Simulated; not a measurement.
# One crystal, many levels of theory: Si3NiP4 (I-42m), part 2 of 2

Aim: the gap of Si3NiP4 (I-42m) at several levels of theory on one structure, with the time that each takes.

Density functionals, hybrids and G0W0, plane waves, PAW. Known limits of the many-body steps: finite bands, screening cutoff and k mesh; no spin-orbit coupling in G0W0; no spin polarisation.

So far. Step 5 (G0W0@LDA, 4×4×4 mesh, 1091 empty bands, screening to …): Over 10 of 13 irreducible mesh points the G0W0 gap is 0.495 eV, from k = Γ to k = (-0.500, -0.500, -0.500). The LDA gap of this run on the mesh is 0.294 eV. The two states that bound the G0W0 gap lie that far apart at the start, so the correction of the gap is 0.495 − 0.294 = +0.201 eV.

In doubt: masses and optical values from hybrid runs of this build are listed as unsure (steps 6, 7), which bears on the screening that GW takes from such a start; one-shot GW on d or f shells is unsure (steps 5, 6, 7), so the values of those runs are not to be relied on.

**7. G0W0@PBE0, 4×4×4 mesh, 1091 empty bands, screening to 230 eV**

This step: G0W0 on PBE0, plane waves, PAW.

Input file input.yaml:

```yaml
crystal:
  lattice:
    - [-2.5799, 2.5799, 5.175]
    - [2.5799, -2.5799, 5.175]
    - [2.5799, 2.5799, -5.175]
  atoms:
    - { symbol: Si, position: [0.5, 0.5, 0.0] }
    - { symbol: Si, position: [0.25, 0.75, 0.5] }
    - { symbol: Si, position: [0.75, 0.25, 0.5] }
    - { symbol: Ni, position: [0.0, 0.0, 0.0] }
    - { symbol: P, position: [0.6386, 0.1242, 0.0] }
    - { symbol: P, position: [0.8758, 0.8758, 0.5144] }
    - { symbol: P, position: [0.1242, 0.6386, 0.0] }
    - { symbol: P, position: [0.3614, 0.3614, 0.4856] }
kpoints:
  mp_grid: { grid: [4, 4, 4] }
hamiltonian:
  xc: pbe0
scf:
  occupations: { method: fixed }
gw:
  n_empty_bands: 1091
  ecut_chi: 230.0
  qp_bands: [v2, c2]
  qp_kpoints: band_edges
  screening: { model: contour_deformation }
```

The run is started by

```sh
> dft run input.yaml --threads 3 --pin off --max-ram 92160MiB --backend cuda --events-out ev --progress --plain --runs-dir out --devices 1 --max-vram 13GiB
```

Numbers of over 12 decimals in the logs are rounded to 6 here.

The log of the run:

```text
GPUs: using 1 of 1 available (devices: 1).
[...]
GPU FFT provider: cuFFT
GPU libraries: cuBLAS 13.8.2, cuFFT 12.4.0, cuSOLVER 12.3.4
Crystal: 8 atoms, lattice volume = 137.777 Å³
Basis set: ecut = 420 eV, 2705 PW (Γ)
Bands: 33, of which v1, the nominal top of the filled ones, is band 25 counted from 1 (24 counted from 0)
Symmetry: 8 space group operations
[...]
k-points: 13 of 64 (time reversal used)
[...]
1    26     10.2980    -9.1541    -3.7034   -12.5511  0.7993     9.9923     9.9915  root
     1    27     11.6566    -9.0204    -4.2367   -12.8760  0.7887    11.2771    11.2755  root
[...]
12    24      7.0492   -22.6572     2.6987   -20.5831  0.7533     7.6687     7.6737  root
    12    25      7.1160   -30.3086     4.0214   -27.3287  0.7248     8.1419     8.1575  root
    12    26      9.7628    -8.3195    -3.7190   -11.7026  0.8025     9.4278     9.4269  root
    12    27      9.7940   -12.8998    -2.8244   -15.6187  0.7903     9.6885     9.6884  root
[key lines of the parts left out:]
Free energy (F): -10774.788616 eV
Fermi energy:    8.162264 eV
```

Run time: 6.8 min. Hardware: 1 × NVIDIA H100 80GB HBM3 (shared by 6 runs) with 3 threads of AMD EPYC 7R13 (Zen 3), shared host; peak memory 4.5 GiB; 9.6 min of CPU time.

This step gave:

```
bands summed                                    : 1116
RPA ε∞ on this mesh (eigenvalues)               : 9.748, 9.748, 10.31
plane waves in the screening matrix             : 1065
G0W0 gap over the corrected points              : 0.7531 eV
k of the valence top                            : 0, 0, 0
k of the conduction bottom                      : -0.5, -0.5, -0.5
starting gap on the mesh                        : 1.589 eV
Z at the valence top                            : 0.7677
Z at the conduction bottom                      : 0.8025
least direct G0W0 gap over the corrected points : 1.063 eV
```

Over all 13 irreducible mesh points the G0W0 gap is 0.753 eV, from k = Γ to k = (-0.500, -0.500, -0.500). The PBE0 gap of this run on the mesh is 1.589 eV. Other states bound it: the two that bound the G0W0 gap lie 1.601 eV apart in PBE0, so state for state the correction is 0.753 − 1.601 = −0.848 eV, while gap against gap it is 0.753 − 1.589 = −0.836 eV. G0W0@PBE0 against G0W0@HSE06 with 1116 bands: 0.753 − 0.585 = +0.168 eV, with the same mesh, files and cutoffs, and both edges at the same k points. The program's warnings for this run: coarse exchange mesh.

**8. Gap and time by level**

Each gap is the least one over the points named; times are wall times on shared hosts, not benchmarks. A G0W0 time includes the run's own self-consistent start. Runs with listed points see these and the mesh alone, so an edge that moves elsewhere is missed. Rows marked * are further runs, not shown as steps, whose inputs differ from the G0W0 step on the same start in the columns given; solver thresholds can differ too.

| level | mesh | files, cutoff | bands summed, screening | points | gap (eV) | valence top | conduction bottom | least direct gap (eV) | time |
| --- | --- | --- | --- | --- | --- | --- | --- | --- | --- |
| LDA | 6×6×6 | soft_2 PAW, 420 eV | - | mesh and path | 0.293 | Γ | (0.350, 0.350, -0.350) | 0.500 | 8.3 s |
| HSE06 | 4×4×4 | soft_2 PAW, 420 eV | - | mesh and listed points | 0.931 | Γ | (0.250, 0.250, -0.250) | 1.015 | 32 s |
| PBE0 | 4×4×4 | soft_2 PAW, 420 eV | - | mesh and listed points | 1.589 | Γ | (0.250, 0.250, -0.250) | 1.663 | 32 s |
| G0W0@LDA* | 4×4×4 | soft_2 PAW, 420 eV | 204, 69 eV | 10 of 13 irreducible mesh points | 0.445 | Γ | (-0.500, -0.500, -0.500) | 0.744 | 19 s |
| G0W0@LDA* | 4×4×4 | soft_2 PAW, 420 eV | 532, 138 eV | 10 of 13 irreducible mesh points | 0.468 | Γ | (-0.500, -0.500, -0.500) | 0.792 | 41 s |
| G0W0@LDA | 4×4×4 | soft_2 PAW, 420 eV | 1116, 230 eV | 10 of 13 irreducible mesh points | 0.495 | Γ | (-0.500, -0.500, -0.500) | 0.808 | 3.1 min |
| G0W0@HSE06 | 4×4×4 | soft_2 PAW, 420 eV | 1116, 230 eV | all 13 irreducible mesh points | 0.585 | Γ | (-0.500, -0.500, -0.500) | 0.945 | 3.8 min |
| G0W0@PBE0 | 4×4×4 | soft_2 PAW, 420 eV | 1116, 230 eV | all 13 irreducible mesh points | 0.753 | Γ | (-0.500, -0.500, -0.500) | 1.063 | 6.8 min |

**9. Results**

```yaml
lda_over_mesh_and_path: 0.293 eV
hse06_over_mesh_and_listed_points: 0.931 eV
pbe0_over_mesh_and_listed_points: 1.589 eV
g0w0_lda_1116_bands_4x4x4_over_10_of_13_irreducible_mesh_points: 0.495 eV
g0w0_hse06_over_all_13_irreducible_mesh_points: 0.585 eV
g0w0_pbe0_over_all_13_irreducible_mesh_points: 0.753 eV
known_limits: finite bands, screening cutoff and k mesh; no spin-orbit coupling in G0W0; no spin polarisation
```

**Reading.** The rows run from 0.293 eV (LDA) to 1.589 eV (PBE0). They differ in mesh, bands and screening cutoff of G0W0 and the points over which the gap was sought as well as in level, so only pairs that share these are like for like. PBE0 against HSE06: 1.589 − 0.931 = +0.658 eV, with the same mesh, files and cutoff, and both edges at the same k points. G0W0@HSE06 against G0W0@LDA with 1116 bands: 0.585 − 0.495 = +0.090 eV, with the same mesh, files and cutoffs, and both edges at the same k points. G0W0@PBE0 against G0W0@HSE06 with 1116 bands: 0.753 − 0.585 = +0.168 eV, with the same mesh, files and cutoffs, and both edges at the same k points. G0W0@LDA (1116 bands, 4×4×4) moves the gap of its own start on the mesh by 0.495 − 0.294 = +0.201 eV, between the same two levels. Over mesh and path, LDA puts the conduction bottom at k = (0.350, 0.350, -0.350), which is no corrected point. The start's gap on the mesh of the G0W0 run, 0.294 eV, is no wider than the 0.293 eV found there (the runs differ in mesh (6×6×6 and 4×4×4) and occupations), so it is not shown that this mesh misses an edge. Levels at other points were not corrected, so a lower G0W0 gap elsewhere in the zone is not ruled out. G0W0@HSE06 moves the gap of its own start on the mesh by 0.585 − 0.931 = −0.346 eV, with other states at the edges (they lie 0.943 eV apart at the start). Both edges that HSE06 shows over mesh and listed points lie at k points where levels were corrected. G0W0 has the conduction bottom at another k point than that. Levels at other points were not corrected, so a lower G0W0 gap elsewhere in the zone is not ruled out. G0W0@PBE0 moves the gap of its own start on the mesh by 0.753 − 1.589 = −0.836 eV, with other states at the edges (they lie 1.601 eV apart at the start). Both edges that PBE0 shows over mesh and listed points lie at k points where levels were corrected. G0W0 has the conduction bottom at another k point than that. Levels at other points were not corrected, so a lower G0W0 gap elsewhere in the zone is not ruled out. For G0W0@LDA: from 204 bands and 69 eV to 1116 bands and 230 eV the gap moves by 0.495 − 0.445 = +0.050 eV (rung by rung 0.445, 0.468, 0.495 eV); bands and screening cutoff rise together, so their parts are not told apart. A line in one over the bands through the two highest rungs gives 0.495 + (0.495 − 0.468) × 532 / (1116 − 532) = 0.520 eV, and through the pair below 0.468 + (0.468 − 0.445) × 204 / (532 − 204) = 0.482 eV. The two differ by 0.038 eV, not under the 0.030 eV asked, so the law does not hold well over these rungs and the limit is not known. The other G0W0 rows are shown at one basis each (1116 bands), so their distance from the limit is not known here. For G0W0@HSE06: the program's warnings for this run: metallic iterate. For G0W0@PBE0: the program's warnings for this run: coarse exchange mesh. The G0W0 runs are scalar-relativistic. The runs have no spin polarisation, and the cell holds Ni; whether a magnetic state lies lower is not shown here. Where d states form a band edge, one-shot GW is known to depend on its start; the orbital character of the edges was not analysed here. No pair of G0W0 runs that differ in the mesh alone is shown (4×4×4 is a supercell whose nearest images lie 21 Å apart), so the error from the mesh is not known here. G0W0@LDA runs of this series with other atomic data on the same mesh, not shown as steps, give 0.561 eV (hard PAW, 920 eV, 1642 bands, screening to 299 eV); where bands and cutoffs differ too, the part of the files is not isolated.

[Paths, hosts, dates, memory and timing lines, banners, echoed tables and standing remarks are left out of the program output.]

[Logs are printed without paths, hosts, clocks, repeated set-up lines and the standing remarks that a program may print on its own settings, such as how far it seeks lower states.]

[Runs of the session that timed out or met a known fault of the program may be left out.]

[Cells called generated may have been cut or substituted from an entry of the Crystallography Open Database or the Materials Project.]

[Hosts, paths, dates, database ids (printed as entryN), source tags and the programs' standing remarks are cut or masked in the printed files.]

[Where an RPA ε∞ is given, it is that of the G0W0 mesh and is not shown converged in it. Names of k-points follow the symmetry that the program found, which can be lower than the space group named. Band edges on a path are those of the sampled points; other points can move an edge, and change direct to indirect where valleys lie close.]

[Hybrid gaps are those of their k-mesh and are not shown converged in it.]
